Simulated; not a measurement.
**V_Si-H in SiO2 (P3_121), charge −1**

How does the lattice of SiO2 (P3_121) respond to V_Si-H at charge −1, and which states lie at the filling edge? The model is a cell of 72 host atoms with 1 Si taken out and 1 H put in.

Calculated with an electronic-structure code; plane-wave PAW DFT, r2SCAN and HSE06; relaxation of a defect supercell at fixed charge in a uniform background.

### Step 1. The structure

The cell holds 72 atoms: 23 Si, 48 O and 1 H. Cell: a = 9.842 Å, b = 9.842 Å, c = 10.833 Å, α = 90.0°, β = 90.0°, γ = 120.0°. It derives from SiO2 (space group P3_121). Nearest the centre at fractional (0.266, 0.266, 0.500): H72 at 0.61 Å, O9 at 1.61 Å, O13 at 1.61 Å, O4 at 1.62 Å, O15 at 1.62 Å, Si11 at 3.06 Å, Si2 at 3.06 Å, Si29 at 3.06 Å. The cell carries charge −1.

Structure file:

```xyz
72
Lattice="9.8422 0.0000 0.0000 -4.9211 8.5236 0.0000 0.0000 0.0000 10.8331" Properties=species:S:1:pos:R:3 pbc="T T T"
Si    1.3066    2.2631    0.0000
Si   -1.1539    1.9987    3.6110
Si    2.3079    0.0000    1.8055
O     0.3072    1.7610    4.2497
O     0.7818    3.6474    0.6387
O    -1.0891    3.1152    2.4442
O     1.3715    1.1466    1.1668
O     3.2424    0.6144    2.9723
O     2.7678    2.5008    4.7778
Si   -1.1539    1.9987    9.0276
Si    2.3079    0.0000    7.2220
O     0.3072    1.7610    9.6663
O     0.7818    3.6474    6.0552
O    -1.0891    3.1152    7.8608
O     1.3715    1.1466    6.5833
O     3.2424    0.6144    8.3889
O     2.7678    2.5008   10.1944
Si   -1.1539    6.5249    0.0000
Si   -3.6145    6.2605    3.6110
Si   -0.1527    4.2618    1.8055
O    -2.1533    6.0228    4.2497
O    -1.6787    7.9092    0.6387
O    -3.5496    7.3770    2.4442
O    -1.0891    5.4084    1.1668
O     0.7818    4.8762    2.9723
O     0.3072    6.7626    4.7778
Si   -1.1539    6.5249    5.4165
Si   -3.6145    6.2605    9.0276
Si   -0.1527    4.2618    7.2220
O    -2.1533    6.0228    9.6663
O    -1.6787    7.9092    6.0552
O    -3.5496    7.3770    7.8608
O    -1.0891    5.4084    6.5833
O     0.7818    4.8762    8.3889
O     0.3072    6.7626   10.1944
Si    6.2277    2.2631    0.0000
Si    3.7672    1.9987    3.6110
Si    7.2290    0.0000    1.8055
O     5.2283    1.7610    4.2497
O     5.7029    3.6474    0.6387
O     3.8320    3.1152    2.4442
O     6.2926    1.1466    1.1668
O     8.1635    0.6144    2.9723
O     7.6889    2.5008    4.7778
Si    6.2277    2.2631    5.4165
Si    3.7672    1.9987    9.0276
Si    7.2290    0.0000    7.2220
O     5.2283    1.7610    9.6663
O     5.7029    3.6474    6.0552
O     3.8320    3.1152    7.8608
O     6.2926    1.1466    6.5833
O     8.1635    0.6144    8.3889
O     7.6889    2.5008   10.1944
Si    3.7672    6.5249    0.0000
Si    1.3066    6.2605    3.6110
Si    4.7684    4.2618    1.8055
O     2.7678    6.0228    4.2497
O     3.2424    7.9092    0.6387
O     1.3715    7.3770    2.4442
O     3.8320    5.4084    1.1668
O     5.7029    4.8762    2.9723
O     5.2283    6.7626    4.7778
Si    3.7672    6.5249    5.4165
Si    1.3066    6.2605    9.0276
Si    4.7684    4.2618    7.2220
O     2.7678    6.0228    9.6663
O     3.2424    7.9092    6.0552
O     1.3715    7.3770    7.8608
O     3.8320    5.4084    6.5833
O     5.7029    4.8762    8.3889
O     5.2283    6.7626   10.1944
H     1.8617    2.3532    5.1734
```

Known beforehand: the electronic dielectric constant, (2.49, 2.49, 2.52), and the static one, (4.64, 4.64, 4.86), computed on the host (DFPT, PBEsol, on the r2SCAN cell), and a cell off the functional's own equilibrium shifts the ionic part.

The cell's shortest repeat is 9.8 Å.

Spin is on, and the cell's moment is fixed at 2 μB.

### Step 2. Relaxation, r2SCAN

Each atom starts 0.05 Å or so off its site in a random direction. Forces are taken at one point at (¼, ¼, ¼). The cell holds 1 electron more than the neutral one, with a uniform background that keeps it neutral on the whole. The moment is locked at 2 μB to get this spin state; other moments, where tried, are runs of their own.

qm1_M2.relax/input.yaml

```yaml
crystal:
  lattice:
    - [4.92110207, 0.0, 0.0]
    - [-2.46055103, 4.2617994, 0.0]
    - [0.0, 0.0, 5.41653476]
  atoms:
    - { symbol: Si, position: [0.531029, 0.531029, 0.0] }
    - { symbol: Si, position: [0.0, 0.468971, 0.666667] }
    - { symbol: Si, position: [0.468971, 0.0, 0.333333] }
    - { symbol: O, position: [0.269038, 0.413213, 0.784584] }
    - { symbol: O, position: [0.586787, 0.855825, 0.117918] }
    - { symbol: O, position: [0.144175, 0.730962, 0.451251] }
    - { symbol: O, position: [0.413213, 0.269038, 0.215416] }
    - { symbol: O, position: [0.730962, 0.144175, 0.548749] }
    - { symbol: O, position: [0.855825, 0.586787, 0.882082] }
  supercell: [2, 2, 2]
  defects:
    - { vacancy: 9 }
    - { interstitial: { symbol: H, position: [0.327192, 0.276084, 0.477557] } }
total_charge: -1
basis:
  ecutwfc: 500
  xc_grid: 2
hamiltonian:
  xc: r2scan
  pseudopotentials: { kind: paw, paw: { folder: soft_1 } }
kpoints:
  mp_grid: { grid: [1, 1, 1], shift: [0.25, 0.25, 0.25] }
magnetization:
  spin_polarized: true
  initial_magnetization: 2
  spin_locking: { lock_magnetization: hard }
scf:
  occupations: { method: fixed }
  max_iter: 80
output:
  forces: true
  charged_corrections:
    epsilon: [2.49, 2.49, 2.52]
    static_epsilon: [4.64, 4.64, 4.86]
    defect_position: [0.265514, 0.265514, 0.5]
relax:
  f_tol: 0.02
  max_steps: 60
  random_displacement: { amplitude: 0.05, seed: 6449 }
checkpoint:
  write: "../qm1_M2.relax.run"
  compress: false
  write_wavefunctions: true
  write_every: 100000
```

Run with:

```
$ dft run input.yaml --threads 4 --pin off --max-ram 14131MiB --backend cpu --events-out ev --progress --plain --runs-dir out
```

Numbers of over 12 decimals in the logs are rounded to 6 here.

The program printed:

```text
[... repeated set-up lines and file paths are left out, and long positions are rounded to six places ...]
Warning: This run holds its total moment fixed (magnetization.spin_locking.lock_magnetization: hard) and mixes its density by anderson or broyden (scf.mixing.algorithm, typed or taken by auto). [...]
Engine: dft, aarch64-unknown-linux-gnu
Pseudopotentials: kind: paw
Pseudopotential: Si, paw, valence charge 4, recommended cutoff 500 eV (meta_gga), soft_1/Si.paw
Pseudopotential: O, paw, valence charge 6, recommended cutoff 500 eV (meta_gga), soft_1/O.paw
Pseudopotential: H, paw, valence charge 1, recommended cutoff 500 eV (meta_gga), soft_1/H.paw
Functional definition: r2SCAN
  parameter k0 = 0.174
  parameter k1 = 0.065
  parameter a1 = 4.9479
  exchange = r2scan_x(k0 = k0, k1 = k1, a1 = a1)
  correlation = r2scan_c
Crystal: 72 atoms, lattice volume = 908.797 Å³
Basis set: ecut = 500 eV, 23025 PW (Γ), exchange–correlation on 144×144×160 points (8 copies of the dense FFT grid, shifted against one another)
Bands: 264, of which v1, the nominal top of the filled ones, is band 191 counted from 1 (190 counted from 0)
Symmetry: 1 space group operations
k-points: 1
Non-local potential: Si, projectors of the file, l = 0: 2, l = 1: 2, l = 2: 1
Non-local potential: O, projectors of the file, l = 0: 2, l = 1: 2, l = 2: 1
Non-local potential: H, projectors of the file, l = 0: 2, l = 1: 1
PAW form: soft (Blöchl's): semilocal exchange-correlation on the pseudo side does not see the compensation charge
PAW frozen core: Si, regenerated for the run's functional (the file was generated under x = pbe(κ = 0.804, μ = 0.219515), c = pbe(β = 0.066725))
PAW frozen core: O, regenerated for the run's functional (the file was generated under x = pbe(κ = 0.804, μ = 0.219515), c = pbe(β = 0.066725))
PAW one-centre angular grid: Si, 302 points (default); XC on 160 Gauss nodes
PAW one-centre angular grid: O, 302 points (default); XC on 160 Gauss nodes
PAW one-centre angular grid: H, 302 points (default); XC on 160 Gauss nodes
Initial density: superposition of atomic densities (chi_scale 0.1, normalization cell, long waves kept (reshape's long-wave potential 0.26 eV rms))
Starting moments: Σ|m| = 2 μB on 72 of 72 sites
Initial wavefunctions: pseudopotential atomic-orbital guess
Functional: x = r2scan, c = r2scan; τ floored in thin density (d = 2e-4 eV/Å³)
SCF iter   1: F=—  HF=-42103.747239 eV  |F-HF|=—  |Δ(HF+E_count)|=         —  Δρ=6.60e-2 (↑6.31e-2 ↓6.60e-2)  dr2=1.33e2  dr2_τ=4.04e0  dr2_m=1.59e0  M=2.000 μB ∫|m|=2.101 μB  β_m=1.20  ethr=3.10e-3  ⟨swp⟩=5.0  Hψ=1720  notcnv=0  defer=140
preconditioner: auto → Resta (q_TF=auto, 2.361 Å⁻¹)  ε∞=2.6  [insulator: Δε(μ)=0.315 eV  Ē_g=18.977 eV  n_scr=212 (ndim 8)  ℏωp=24.1 eV  f_vac=0.007  ε∞_Penn≈2.6]
spin=Collinear: Resta preconditioning applied to the charge; magnetization (m = ρ↑ − ρ↓) channel mixes plain (no charge-response kernel on spin).
SCF iter   2: F=—  HF=-42079.499061 eV  |F-HF|=—  |Δ(HF+E_count)|=    2.42e1  Δρ=3.71e-2 (↑3.14e-2 ↓3.71e-2)  dr2=3.58e1  dr2_τ=5.36e-1  dr2_m=1.08e0  M=2.000 μB ∫|m|=2.210 μB  β_m=1.20  ethr=3.10e-3  ⟨swp⟩=3.0  Hψ=937  notcnv=0  defer=141  κ⁻¹=1.0e0(r=1)
SCF iter   3: F=—  HF=-42077.421986 eV  |F-HF|=—  |Δ(HF+E_count)|=    2.08e0  Δρ=1.91e-2 (↑1.91e-2 ↓1.84e-2)  dr2=7.79e0  dr2_τ=1.44e-1  dr2_m=2.48e-1  M=2.000 μB ∫|m|=2.258 μB  β_m=1.20  ethr=3.10e-3  ⟨swp⟩=3.0  Hψ=813  notcnv=0  defer=142  κ⁻¹=2.0e-1(r=2)
SCF iter   4: F=—  HF=-42079.119670 eV  |F-HF|=—  |Δ(HF+E_count)|=    1.70e0  Δρ=2.90e-2 (↑1.20e-2 ↓2.90e-2)  dr2=1.26e1  dr2_τ=2.76e-1  dr2_m=1.41e0  M=2.000 μB ∫|m|=2.361 μB  β_m=1.20  ethr=2.04e-3  ⟨swp⟩=2.5  Hψ=767  notcnv=0  defer=142  κ⁻¹=5.1e-2(r=3)
SCF iter   5: F=—  HF=-42078.725520 eV  |F-HF|=—  |Δ(HF+E_count)|=   3.94e-1  Δρ=1.23e-2 (↑1.10e-2 ↓1.23e-2)  dr2=2.55e0  dr2_τ=5.18e-2  dr2_m=5.22e-2  M=2.000 μB ∫|m|=2.198 μB  β_m=1.20  ethr=2.04e-3  ⟨swp⟩=2.0  Hψ=762  notcnv=0  defer=141  κ⁻¹=7.3e-3(r=4)
SCF iter   6: F=—  HF=-42079.098170 eV  |F-HF|=—  |Δ(HF+E_count)|=   3.73e-1  Δρ=1.04e-2 (↑5.32e-3 ↓1.04e-2)  dr2=1.45e0  dr2_τ=4.03e-2  dr2_m=1.87e-1  M=2.000 μB ∫|m|=2.214 μB  β_m=1.20  ethr=6.67e-4  ⟨swp⟩=3.0  Hψ=848  notcnv=0  defer=142  κ⁻¹=4.7e-3(r=5)
SCF iter   7: F=—  HF=-42079.157908 eV  |F-HF|=—  |Δ(HF+E_count)|=   5.97e-2  Δρ=6.33e-3 (↑2.79e-3 ↓6.33e-3)  dr2=6.44e-1  dr2_τ=1.27e-2  dr2_m=6.49e-2  M=2.000 μB ∫|m|=2.183 μB  β_m=1.20  ethr=3.79e-4  ⟨swp⟩=2.0  Hψ=688  notcnv=0  defer=142  κ⁻¹=1.4e-3(r=6)
SCF iter   8: F=—  HF=-42079.181238 eV  |F-HF|=—  |Δ(HF+E_count)|=   2.33e-2  Δρ=4.46e-3 (↑1.09e-3 ↓4.46e-3)  dr2=2.54e-1  dr2_τ=6.57e-3  dr2_m=4.17e-2  M=2.000 μB ∫|m|=2.183 μB  β_m=1.20  ethr=1.69e-4  ⟨swp⟩=2.5  Hψ=840  notcnv=0  defer=142  κ⁻¹=7.3e-4(r=7)
SCF iter   9: F=—  HF=-42079.180817 eV  |F-HF|=—  |Δ(HF+E_count)|=   4.21e-4  Δρ=1.85e-3 (↑6.76e-4 ↓1.85e-3)  dr2=5.08e-2  dr2_τ=9.07e-4  dr2_m=6.37e-3  M=2.000 μB ∫|m|=2.178 μB  β_m=1.20  ethr=6.65e-5  ⟨swp⟩=2.0  Hψ=688  notcnv=0  defer=142  κ⁻¹=6.6e-5(r=8)
SCF iter  10: F=—  HF=-42079.181747 eV  |F-HF|=—  |Δ(HF+E_count)|=   9.30e-4  Δρ=7.93e-4 (↑4.76e-4 ↓7.93e-4)  dr2=1.08e-2  dr2_τ=1.72e-4  dr2_m=8.03e-4  M=2.000 μB ∫|m|=2.177 μB  β_m=1.20  ethr=1.33e-5  ⟨swp⟩=3.0  Hψ=698  notcnv=0  defer=142  κ⁻¹=2.9e-5(r=8)
SCF iter  11: F=—  HF=-42079.185048 eV  |F-HF|=—  |Δ(HF+E_count)|=   3.30e-3  Δρ=5.96e-4 (↑2.36e-4 ↓5.96e-4)  dr2=3.97e-3  dr2_τ=6.76e-5  dr2_m=5.07e-4  M=2.000 μB ∫|m|=2.178 μB  β_m=1.20  ethr=2.83e-6  ⟨swp⟩=2.5  Hψ=768  notcnv=0  defer=142  κ⁻¹=1.6e-5(r=8)
SCF iter  12: F=—  HF=-42079.186590 eV  |F-HF|=—  |Δ(HF+E_count)|=   1.54e-3  Δρ=4.56e-4 (↑1.87e-4 ↓4.56e-4)  dr2=2.63e-3  dr2_τ=3.09e-5  dr2_m=2.70e-4  M=2.000 μB ∫|m|=2.178 μB  β_m=1.20  ethr=1.04e-6  ⟨swp⟩=2.5  Hψ=756  notcnv=0  defer=142  κ⁻¹=8.7e-6(r=8)
SCF iter  13: F=—  HF=-42079.186964 eV  |F-HF|=—  |Δ(HF+E_count)|=   3.74e-4  Δρ=3.18e-4 (↑1.52e-4 ↓3.18e-4)  dr2=1.13e-3  dr2_τ=8.85e-6  dr2_m=9.85e-5  M=2.000 μB ∫|m|=2.177 μB  β_m=1.20  ethr=6.89e-7  ⟨swp⟩=2.0  Hψ=687  notcnv=0  defer=142  κ⁻¹=6.2e-6(r=8)
SCF iter  14: F=—  HF=-42079.187301 eV  |F-HF|=—  |Δ(HF+E_count)|=   3.38e-4  Δρ=2.49e-4 (↑1.34e-4 ↓2.49e-4)  dr2=6.81e-4  dr2_τ=5.48e-6  dr2_m=4.93e-5  M=2.000 μB ∫|m|=2.178 μB  β_m=1.20  ethr=2.95e-7  ⟨swp⟩=3.0  Hψ=694  notcnv=0  defer=142  κ⁻¹=1.0e-5(r=8)
SCF iter  15: F=—  HF=-42079.187724 eV  |F-HF|=—  |Δ(HF+E_count)|=   4.22e-4  Δρ=1.47e-4 (↑9.34e-5 ↓1.47e-4)  dr2=2.08e-4  dr2_τ=1.83e-6  dr2_m=1.03e-5  M=2.000 μB ∫|m|=2.178 μB  β_m=1.20  ethr=1.78e-7  ⟨swp⟩=3.5  Hψ=761  notcnv=0  defer=142  κ⁻¹=4.8e-6(r=8)
[...]
SCF iter   4: F=—  HF=-42082.853692 eV  |F-HF|=—  |Δ(HF+E_count)|=   4.66e-7  Δρ=4.86e-5 (↑4.86e-5 ↓4.13e-5)  dr2=3.37e-5  dr2_τ=8.51e-7  dr2_m=9.36e-7  M=2.000 μB ∫|m|=2.204 μB  β_m=1.20  ethr=1.04e-7  ⟨swp⟩=2.0  Hψ=689  notcnv=0  defer=136  κ⁻¹=4.0e-3(r=3)
SCF iter   5: F=—  HF=-42082.854449 eV  |F-HF|=—  |Δ(HF+E_count)|=   7.57e-4  Δρ=2.36e-5 (↑2.05e-5 ↓2.36e-5)  dr2=9.33e-6  dr2_τ=1.93e-7  dr2_m=2.39e-7  M=2.000 μB ∫|m|=2.204 μB  β_m=1.20  ethr=8.82e-9  ⟨swp⟩=2.0  Hψ=686  notcnv=0  defer=136  κ⁻¹=1.4e-3(r=4)
SCF iter   6: F=—  HF=-42082.854450 eV  |F-HF|=—  |Δ(HF+E_count)|=   1.63e-6  Δρ=1.35e-5 (↑1.35e-5 ↓1.31e-5)  dr2=3.05e-6  dr2_τ=7.38e-8  dr2_m=8.37e-8  M=2.000 μB ∫|m|=2.204 μB  β_m=1.20  ethr=2.44e-9  ⟨swp⟩=2.0  Hψ=685  notcnv=0  defer=136  κ⁻¹=6.6e-4(r=5)
SCF iter   7: F=—  HF=-42082.854451 eV  |F-HF|=—  |Δ(HF+E_count)|=   1.00e-6  Δρ=9.67e-6 (↑6.19e-6 ↓9.67e-6)  dr2=1.53e-6  dr2_τ=3.22e-8  dr2_m=9.01e-8  M=2.000 μB ∫|m|=2.204 μB  β_m=1.20  ethr=7.99e-10  ⟨swp⟩=2.0  Hψ=686  notcnv=0  defer=136  κ⁻¹=7.9e-5(r=6)
SCF iter   8: F=—  HF=-42082.854451 eV  |F-HF|=—  |Δ(HF+E_count)|=   1.32e-7  Δρ=4.88e-6 (↑3.98e-6 ↓4.88e-6)  dr2=3.73e-7  dr2_τ=1.27e-8  dr2_m=3.57e-8  M=2.000 μB ∫|m|=2.204 μB  β_m=1.20  ethr=4.01e-10  ⟨swp⟩=3.0  Hψ=687  notcnv=0  defer=136  κ⁻¹=5.1e-5(r=7)
SCF iter   9: F=—  HF=-42082.854452 eV  |F-HF|=—  |Δ(HF+E_count)|=   1.62e-7  Δρ=3.02e-6 (↑1.89e-6 ↓3.02e-6)  dr2=1.47e-7  dr2_τ=3.32e-9  dr2_m=1.27e-8  M=2.000 μB ∫|m|=2.204 μB  β_m=1.20  ethr=9.76e-11  ⟨swp⟩=2.0  Hψ=686  notcnv=0  defer=136  κ⁻¹=8.7e-6(r=8)
SCF iter  10: F=-42082.854452 eV  HF=-42082.854452 eV  |F-HF|=2.36e-8  |Δ(HF+E_count)|=   3.74e-8  Δρ=1.32e-6 (↑1.27e-6 ↓1.32e-6)  dr2=3.52e-8  dr2_τ=6.97e-10  dr2_m=4.87e-10  M=2.000 μB ∫|m|=2.204 μB  ethr=2.62e-11  ⟨swp⟩=4.5  Hψ=1378  notcnv=0
SCF 14 converged in 10 iterations: F = -42082.854452 eV  dr2 = 3.52e-8
relax step  14: F+E_penalty+E_count = -42082.85445171 eV  Δ(F+E_penalty+E_count) = -1.113e-3 eV  max|allowed force component| = 1.188e-2 eV/Å  Δτ_max = 0.0117 Å  (10 SCF iters, accepted)
NSCF: frozen V_eff on 1 k-points
the band table was solved once a step of the walk had ended and its energy, with any forces and stress, was formed, with the checks that follow a solve (2860 applications of the Hamiltonian). They found nothing against the state; [...]
iter 1 solved again at ethr=9.23e-12 eV; its pass at ethr=3.10e-3 eV (dr2=3.52e-8 eV) is discarded
SCF iter   1: F=—  HF=-42082.854452 eV  |F-HF|=—  |Δ(HF+E_count)|=         —  Δρ=1.32e-6 (↑1.27e-6 ↓1.32e-6)  dr2=3.52e-8  dr2_τ=6.97e-10  dr2_m=4.86e-10  M=2.000 μB ∫|m|=2.204 μB  β_m=1.20  ethr=9.23e-12  ⟨swp⟩=1.0  Hψ=1468  notcnv=0
SCF iter   2: F=-42082.854452 eV  HF=-42082.854452 eV  |F-HF|=1.58e-8  |Δ(HF+E_count)|=   1.21e-8  Δρ=1.08e-6 (↑9.31e-7 ↓1.08e-6)  dr2=2.08e-8  dr2_τ=3.94e-10  dr2_m=3.08e-10  M=2.000 μB ∫|m|=2.204 μB  ethr=9.22e-12  ⟨swp⟩=2.5  Hψ=922  notcnv=0
SCF 15 converged in 2 iterations: F = -42082.854452 eV  dr2 = 2.08e-8
NSCF: frozen V_eff on 1 k-points
the band table was solved once a step of the walk had ended and its energy, with any forces and stress, was formed, with the checks that follow a solve (1840 applications of the Hamiltonian). They found nothing against the state; [...]
SCF converged after 2 iterations
Stability not checked: this state was not tested for a lower state beside it, because the mixer in use, unlike msr1, does not test its closes by its own steps (another_mixer; see scf.mixing.algorithm and scf.lower_state_search)
Magnetization: 2.0000 μB (192.0000 up, 190.0000 down)
Absolute magnetization: 2.2048 μB (∫|ρ↑−ρ↓|, with the PAW one-centre terms)
Spin contamination: 0.0129 ħ² per cell (⟨S²⟩ above its minimum at these occupations)
Per-site moments (μB) at R_I (Å): [(-6.659715949186075e-6, 0.663768), (-0.000516325, 0.665051), (-2.3140651006246928e-6, 0.664082), [... 69 left out ...]
Free energy (F): -42082.854452 eV
Harris-Foulkes:  -42082.854452 eV  (|F-HF|=1.58e-8)
Internal energy: -42082.854452 eV  (E = F + TS)
E sigma→0 (E₀):  -42082.854452 eV
Fermi energy:    2.998370 (↑ 2.661715, ↓ 2.998370) eV
--- Per-component energies (eV) ---
  E_band       = -1988.215412
  E_kinetic    = 9361.809556
  E_local      = -23417.111477  (includes V_loc(G=0)·N_el)
  E_nonlocal   = 2974.437934
  E_hartree    = 8578.237689
  E_xc         = -4679.775859
  E_vxc        = -6187.613435  (∫ρ·V_xc dr)
  E_paw        = -19883.177746  (= ΣΔE_a)
  E_vpaw       = -2264.465158  (= ΣTr[D̂ρ^β])
  E_aug_tail   = 0.013442  (compensation charges beyond the density's cutoff)
  E_vtau       = 388.238041  (kinetic-family band-sum trace: ∫τ·v_τ [+ j·A + Jᵃ·Aᵃ] dr)
  E_ewald      = -15013.996856
  E_core_change = -3.291135  (= ΣΔE_core)
  E_smearing   = -0.000000  (= −TS)
  E_closure    = -0.000000  (closes the sum)
  E_deformation_potential = -11.607853  (in the stress; not in F)
  Σ components = -42082.854452   (vs F -42082.854452, Δ=0.00e0)
--- Forces (eV/Å), atoms counted from 1 ---
  atom   1  Si    -0.00135714    -0.00495810     0.00136976
  atom   2  Si    -0.00190488     0.01009880    -0.00100119
  [... 1 atom left out ...]
  atom   4  O     -0.00066391    -0.00627141    -0.00008522
  [... 4 atoms left out ...]
  atom   9  O      0.00100283    -0.00045587    -0.00603782
  [... 1 atom left out ...]
  atom  11  Si     0.00323780    -0.01005408    -0.00102176
  [... 1 atom left out ...]
  atom  13  O     -0.00523199     0.00872730     0.00410602
  [... 1 atom left out ...]
  atom  15  O      0.00033795    -0.00220294     0.00013292
  [... 13 atoms left out ...]
  atom  29  Si     0.01089124    -0.00692093    -0.00861849
  [... 7 atoms left out ...]
  atom  37  Si    -0.00009714    -0.00308564     0.00492730
  [... 6 atoms left out ...]
  atom  44  O     -0.00680049    -0.01152015     0.00401967
  [... 27 atoms left out ...]
  atom  72  H      0.00593726    -0.00053158     0.00053520
  max |Σ_I F_I| component: 1.91e-3 eV/Å
--- Charged-cell corrections in eV (Makov–Payne, q = -1.000 e, ε = [4.640, 4.640, 4.860]) ---
  F (periodic)     = -42082.854452  (uncorrected; the corrections below are reported, never added to it)
  E_corr1          = +0.447975  (monopole, q²α_M/2ε̄L, of the cell on which ε is isotropic)
  F Makov-Payne    = -42082.406477  (F + E_corr1; no measured alignment; for a localised charge, not one spread in a band: unchecked)
  no potential alignment in this run, which stands beside a crystal: run the host's input off dft write-host-input, and read the two finished runs by dft place-levels (neither reads a slab, a wire or a sheet, whose cell leaves a vacuum)
--- Band table (eV) ---
  k-point 0 ↑: bands = ["-18.4815", "-18.3515", "-18.3146", "-18.2500", [... 256 left out ...] "14.7654", "14.7890", "14.8717", "14.9085"]
  k-point 0 ↓: bands = ["-18.4779", "-18.3390", "-18.3131", "-18.2480", [... 256 left out ...] "14.7844", "14.8311", "14.8845", "14.9260"]
--- Relaxed structure (14 steps of the walk, 13 accepted, 0 SCFs on fresh bases) ---
  F+E_penalty+E_count = -42082.85445171 eV   max|allowed force component| = 1.188e-2 eV/Å
  atoms:
    - { symbol: Si, position: [0.260384, 0.261862, -0.000835] }
    - { symbol: Si, position: [0.014846, 0.237222, 0.348406] }
    [... 1 atom left out ...]
    - { symbol: O, position: [0.142154, 0.204315, 0.414884] }
    [... 4 atoms left out ...]
    - { symbol: O, position: [0.462700, 0.312623, 0.452433] }
    [... 1 atom left out ...]
    - { symbol: Si, position: [0.227100, -0.003437, 0.668241] }
    [... 1 atom left out ...]
    - { symbol: O, position: [0.284963, 0.443120, 0.522866] }
    [... 1 atom left out ...]
    - { symbol: O, position: [0.202608, 0.145059, 0.635364] }
    [... 13 atoms left out ...]
    - { symbol: Si, position: [0.233986, 0.495364, 0.646396] }
    [... 7 atoms left out ...]
    - { symbol: Si, position: [0.501571, 0.239199, 0.336306] }
    [... 6 atoms left out ...]
    - { symbol: O, position: [0.927243, 0.292670, 0.445386] }
    [... 27 atoms left out ...]
    - { symbol: H, position: [0.376810, 0.334386, 0.465837] }
```

The job ended after 10 min (4 threads of Arm Neoverse V2, shared host; peak memory 3.6 GiB; 41 min of CPU time).

The steps of the relaxation:

```csv
step,energy less that of the first step (eV),largest force component (eV/Å)
1,0.0000,4.8529
2,-2.0088,2.3059
3,-3.3387,0.8763
4,-3.5778,0.3499
5,-3.6196,0.2661
6,-3.6337,0.1102
7,-3.6416,0.0716
8,-3.6502,0.0826
9,-3.6555,0.1037
10,-3.6608,0.1279
11,-3.6638,0.0651
12,-3.6653,0.1122
13,-3.6648,0.2801
14,-3.6664,0.0119
```

Relaxation step 13 was tried and not accepted.

The atoms that moved most (Å, from the sites as typed, ahead of the random displacement, the mean shift of all atoms taken out):

```csv
atom,dx,dy,dz,length
H72,0.210,0.494,-0.126,0.551
O13,-0.149,0.126,-0.390,0.437
O9,0.256,0.160,0.124,0.327
O15,-0.083,0.086,0.300,0.323
O4,0.095,-0.023,0.245,0.264
Si29,0.026,-0.043,-0.219,0.225
Si2,0.141,0.020,0.164,0.217
O34,0.075,-0.068,-0.192,0.217
```

The largest force component ends at 0.0119 eV/Å, within the tolerance of 0.02 eV/Å. The energy fell by 3.67 eV, counted from the randomly displaced start.

Neighbours of the ideal centre at the end:

```csv
atom,distance (Å)
H72,1.027
O4,1.399
O13,1.679
O15,1.790
O9,1.830
Si2,2.859
Si29,2.904
Si37,3.035
Si11,3.077
```

Neighbours of the added atoms: H72: O9 0.98, O13 1.82, O4 2.08 Å.

[end of part 1 of 2]

[Logs are printed without paths, hosts, clocks, repeated set-up lines and the standing remarks that a program may print on its own settings, such as how far it seeks lower states.]

[Hosts, paths, dates, database ids (printed as entryN), source tags and the programs' standing remarks are cut or masked in the printed files.]

[A defect's name tells the site on which it was built; relaxed atoms can leave that site.]

[For some hosts the program warned that the k-mesh of the response run may be too coarse for force constants and the static dielectric constant; such warnings are not shown here.]
